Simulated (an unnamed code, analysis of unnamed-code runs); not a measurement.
**KPF6 (R-3): the host for defect calculations**

Before any defect goes in: KPF6 (R-3) at rest, and how it screens a charge.

Calculated with the unnamed code; plane-wave PAW DFT, PBEsol; relaxation of the host's cell and atoms; PAW set soft_1, in the first sound run; inputs show where later runs differ.

Most raw output is cut from this account.

## Step 1: Starting point

The structure is trigonal, space group R-3 (No. 148). Conventional cell: a = 7.119 Å, b = 7.119 Å, c = 6.983 Å, α = 90.00°, β = 90.00°, γ = 120.00°. K has 12 F at 2.82 to 2.87 Å nearest. Nearest to P lie 6 F at 1.62 Å. Nearest to F lie 1 P at 1.62 Å and 2 K at 2.82 to 2.87 Å. Farther neighbours and most contacts between anions are not listed.

## Step 2: Host cell relaxation

Cell and atoms are relaxed together, until forces and stress fall under their thresholds.

Input file cell/input.yaml:

```yaml
crystal:
  lattice:
    - [3.5592606, 2.0549401, 2.3275948]
    - [-3.5592606, 2.0549401, 2.3275948]
    - [0.0, -4.1098802, 2.3275948]
  atoms:
    - { symbol: K, position: [0.5, 0.5, 0.5] }
    - { symbol: P, position: [1.0, 0.0, 0.0] }
    - { symbol: F, position: [0.26350852, 0.92280948, 0.21812741] }
    - { symbol: F, position: [0.21812741, 0.26350852, 0.92280948] }
    - { symbol: F, position: [0.07719052, 0.78187259, 0.73649148] }
    - { symbol: F, position: [0.78187259, 0.73649148, 0.07719052] }
    - { symbol: F, position: [0.73649148, 0.07719052, 0.78187259] }
    - { symbol: F, position: [0.92280948, 0.21812741, 0.26350852] }
basis:
  ecutwfc: 420
  xc_grid: 2
hamiltonian:
  xc: pbesol
  pseudopotentials: { kind: paw, paw: { folder: soft_1 }, xc_functional: pbe }
kpoints:
  mp_grid: { grid: [6, 6, 6] }
scf:
  occupations: { method: fixed }
  max_iter: 100
relax:
  f_tol: 0.005
  max_steps: 60
  cell: {}
output:
  forces: true
  stress: true
checkpoint:
  write: "../cell.run"
  compress: false
  write_wavefunctions: false
  write_every: 100000
```

Command:

```console
$ dft run input.yaml --threads 4 --pin off --max-ram 11304MiB --backend cpu --events-out ev --progress --plain --runs-dir out
```

Wall time 23 s (4 threads of Arm Neoverse V1, shared host); peak memory 0.48 GiB.

Step by step:

```tsv
step	energy less that of the first step (eV)	largest force component (eV/Å)	pressure (GPa)	volume (Å³)
1	0.0000	0.1355	2.13	102.15
2	-0.0058	0.1352	0.61	107.43
3	-0.0093	0.0707	0.40	106.87
4	-0.0102	0.0036	0.02	106.82
5	-0.0259	0.0051	0.34	106.82
6	-0.0244	0.0048	0.09	108.05
7	-0.0233	0.0039	0.00	108.56
8	-0.0229	0.0058	-0.04	108.77
9	-0.0226	0.0069	-0.06	108.87
10	-0.0227	0.0051	-0.04	108.86
11	-0.0228	0.0080	0.04	108.84
12	-0.0229	0.0049	-0.01	108.81
13*	-0.0285	0.0043	0.03	108.81
```

Relaxation steps marked * repeat the geometry before them on a plane-wave basis chosen anew for their cell, so energy and pressure can jump there. The log counts 2 steps on a newly chosen plane-wave basis, not all of them marked here; energy and pressure can jump at such steps.

The run keeps the 6 symmetry operations that it works with, so distortions that break them were not tested.

```tsv
conventional cell, symmetrised	before	after	change
a (Å)	7.119	7.300	+2.5 %
b (Å)	7.119	7.300	+2.5 %
c (Å)	6.983	7.074	+1.3 %
volume (Å³/atom)	12.77	13.60	+6.5 %
```

The atoms that moved most (Å, as changes of fractional coordinates times the final cell):

```tsv
atom	dx	dy	dz	length
F5	0.026	-0.085	0.008	0.090
F6	-0.087	0.020	0.008	0.090
F4	0.087	-0.020	-0.008	0.090
F8	-0.026	0.085	-0.008	0.090
F3	-0.061	-0.065	-0.008	0.090
F7	0.061	0.065	0.008	0.090
```

Numbers from this step:

```
pressure : 0.03219 GPa
```

The relaxation ends with a largest force component of 0.0043 eV/Å and a pressure of 0.03 GPa.

## Step 3: Dielectric tensors of the host

The response to a uniform electric field gives the electronic dielectric tensor.

This step: plane-wave PAW DFPT, PBEsol; dielectric tensors, Born charges and zone-centre modes of the host; PAW set soft_1 (unnamed code).

Input file eps/input.yaml:

```yaml
crystal:
  lattice:
    - [3.6499040409, 2.1072730805, 2.3579310855]
    - [-3.6499040409, 2.1072730805, 2.3579310855]
    - [0.0, -4.214546161, 2.3579310855]
  atoms:
    - { symbol: K, position: [0.5, 0.5, 0.5] }
    - { symbol: P, position: [1.0, 0.0, 0.0] }
    - { symbol: F, position: [0.2488641388, 0.9248374727, 0.2273304436] }
    - { symbol: F, position: [0.2273304436, 0.2488641388, 0.9248374727] }
    - { symbol: F, position: [0.0751625273, 0.7726695564, 0.7511358612] }
    - { symbol: F, position: [0.7726695564, 0.7511358612, 0.0751625273] }
    - { symbol: F, position: [0.7511358612, 0.0751625273, 0.7726695564] }
    - { symbol: F, position: [0.9248374727, 0.2273304436, 0.2488641388] }
basis:
  ecutwfc: 420
hamiltonian:
  xc: pbesol
  pseudopotentials: { kind: paw, paw: { folder: soft_1 }, xc_functional: pbe }
kpoints:
  mp_grid: { grid: [5, 5, 5] }
scf:
  occupations: { method: fixed }
  max_iter: 100
phonons:
  method: dfpt
  dielectric: true
  rigid_motions: translations
```

Elapsed: 90 s, on 4 threads; peak memory 1.2 GiB.

Electronic dielectric tensor:

```
1.89 0.00 0.00
0.00 1.89 0.00
0.00 0.00 1.92
```

Static dielectric tensor:

```
7.50 0.00 0.00
0.00 7.50 0.00
0.00 0.00 5.15
```

The principal values of the electronic dielectric tensor are 1.89, 1.89 and 1.92. The principal values of the static dielectric tensor are 5.15, 7.50 and 7.50.

## Step 4: Primitive cell on a dense mesh

A dense mesh gives the host's converged energy, against which the supercell's sampling is tested.

This step: plane-wave PAW DFT, PBEsol; single point of the host's primitive cell on a dense mesh; PAW set soft_1 (unnamed code).

dense/input.yaml, as its differences from eps/input.yaml of step 3:

```diff
@@ -16,2 +16,3 @@
   ecutwfc: 420
+  xc_grid: 2
 hamiltonian:
@@ -20,9 +21,5 @@
 kpoints:
-  mp_grid: { grid: [5, 5, 5] }
+  mp_grid: { grid: [6, 6, 6] }
 scf:
-  occupations: { method: fixed }
-  max_iter: 100
-phonons:
-  method: dfpt
-  dielectric: true
-  rigid_motions: translations
+  occupations: { method: fermi_dirac, width: 0.01 }
+  max_iter: 80
```

Run time: 2.5 s. Hardware: 4 threads; peak memory 0.44 GiB; 9.4 s of CPU time.

## Step 5: Self-consistent run

This step: plane-wave PAW DFT, PBEsol; single point of the defect-free supercell, a test of its k-points; PAW set soft_1 (unnamed code).

System of this step: KPF6 (R-3). The cell holds 64 atoms: 8 K, 8 P and 48 F. Cell: a = 9.659 Å, b = 9.659 Å, c = 9.659 Å, α = 98.2°, β = 98.2°, γ = 98.2°.

Input file pristine.sampling/input.yaml:

```yaml
crystal:
  lattice:
    - [7.2998080818, 4.214546161, 4.715862171]
    - [-7.2998080818, 4.214546161, 4.715862171]
    - [0.0, -8.4290923221, 4.715862171]
  atoms:
    - { symbol: K, position: [0.25, 0.25, 0.25] }
    - { symbol: P, position: [0.0, 0.0, 0.0] }
    - { symbol: F, position: [0.1244320694, 0.4624187364, 0.1136652218] }
    - { symbol: F, position: [0.1136652218, 0.1244320694, 0.4624187364] }
    - { symbol: F, position: [0.0375812636, 0.3863347782, 0.3755679306] }
    - { symbol: F, position: [0.3863347782, 0.3755679306, 0.0375812636] }
    - { symbol: F, position: [0.3755679306, 0.0375812636, 0.3863347782] }
    - { symbol: F, position: [0.4624187364, 0.1136652218, 0.1244320694] }
[... 52 atom lines left out ...]
    - { symbol: F, position: [0.5375812636, 0.8863347782, 0.8755679306] }
    - { symbol: F, position: [0.8863347782, 0.8755679306, 0.5375812636] }
    - { symbol: F, position: [0.8755679306, 0.5375812636, 0.8863347782] }
    - { symbol: F, position: [0.9624187364, 0.6136652218, 0.6244320694] }
basis:
  ecutwfc: 420
  xc_grid: 2
hamiltonian:
  xc: pbesol
  pseudopotentials: { kind: paw, paw: { folder: soft_1 }, xc_functional: pbe }
kpoints:
  mp_grid: { grid: [1, 1, 1] }
scf:
  occupations: { method: fermi_dirac, width: 0.01 }
  max_iter: 80
```

Run time: 7 s. Hardware: 4 threads; peak memory 1 GiB.

This step gave:

* energy over dense mesh: 7.32e-4 eV/atom

## Step 6: Defect free supercell relaxed from its symmetric sites

This cell, the one that will hold the defects, is built from the relaxed host. Its coarser k-points can move the atoms a little, so it is relaxed from the symmetric sites, as the reference for the test of stability.

This step: plane-wave PAW DFT, PBEsol; relaxation of the defect-free supercell from its symmetric sites; PAW set soft_1 (unnamed code).

pristine.symmetric/input.yaml, as its differences from pristine.sampling/input.yaml of step 5:

```diff
@@ -81 +81,12 @@
   max_iter: 80
+output:
+  forces: true
+relax:
+  f_tol: 0.01
+  max_steps: 60
+  escape_saddle: false
+checkpoint:
+  write: "../pristine.symmetric.run"
+  compress: false
+  write_wavefunctions: false
+  write_every: 100000
```

Wall time 9.9 s (4 threads); peak memory 1 GiB; 37 s of CPU time.

No atom moved by 0.005 Å in the relaxation.

## Step 7: Defect free supercell relaxed from displaced atoms

This step: plane-wave PAW DFT, PBEsol; relaxation of the defect-free supercell from random displacements, a test of the host's stability; PAW set soft_1 (unnamed code).

pristine.rattled/input.yaml, as its differences from pristine.symmetric/input.yaml of step 6:

```diff
@@ -85,6 +85,6 @@
   f_tol: 0.01
-  max_steps: 60
-  escape_saddle: false
+  max_steps: 120
+  random_displacement: { amplitude: 0.08, seed: 9317 }
 checkpoint:
-  write: "../pristine.symmetric.run"
+  write: "../pristine.rattled.run"
   compress: false
```

Elapsed: 35 s, on 4 threads; peak memory 1.1 GiB; 2.2 min of CPU time.

Relaxation path:

```tsv
step	energy less that of the first step (eV)	largest force component (eV/Å)
1	0.0000	4.8264
2	-1.6403	3.3701
3	-2.9374	0.2908
4	-2.9942	0.0111
5	-2.9942	0.0111
6	-2.9968	0.0022
7	-2.9970	0.0063
```

The atoms that moved most (Å, from the sites as typed, ahead of the random displacement, the mean shift of all atoms taken out):

```tsv
atom	dx	dy	dz	length
F28	0.014	0.001	0.000	0.014
F60	0.014	0.001	0.000	0.014
F62	-0.013	-0.001	0.000	0.013
F63	0.007	0.011	0.000	0.013
F32	-0.007	0.011	0.000	0.013
F19	-0.006	-0.011	0.000	0.013
F30	-0.013	0.000	0.000	0.013
F31	0.006	0.011	0.001	0.013
```

The relaxation ends 47 meV an atom lower than the displaced start, with a largest force component of 0.0063 eV/Å.

## Step 8: Outcome

| Item | Value |
| --- | --- |
| primitive cell vectors, lengths | 4.829, 4.829, 4.829 Å |
| electronic dielectric constant | principal values (1.89, 1.89, 1.92) |
| static dielectric constant | principal values (5.15, 7.50, 7.50) |
| gap on the k-mesh of the response run (PBEsol) | 7.25 eV |
| supercell relaxed in its symmetry less the displaced and relaxed one | 0.000 eV |
| energy an atom at the zone centre alone less that on the dense mesh | 0.001 eV |

What this shows: Step 7: The energy fell by 2.997 eV from the randomly displaced start; against the sites as typed, F28 ends farthest off, by 0.01 Å, once the mean shift is taken out. The displaced cell ends within 0.01 eV of the symmetric one relaxed in its symmetry, so no lower structure shows in this supercell. The k-mesh can miss the band edges, so this gap is an upper bound at this level. All at zero temperature.

[Logs are printed without paths, hosts, clocks, repeated set-up lines and the standing remarks that a program may print on its own settings, such as how far it seeks lower states.]

[Hosts, paths, dates, database ids (printed as entryN), source tags and the programs' standing remarks are cut or masked in the printed files.]

[Runs of the host that timed out are not shown.]

[For some hosts the program warned that the k-mesh of the response run may be too coarse for force constants and the static dielectric constant; such warnings are not always shown.]
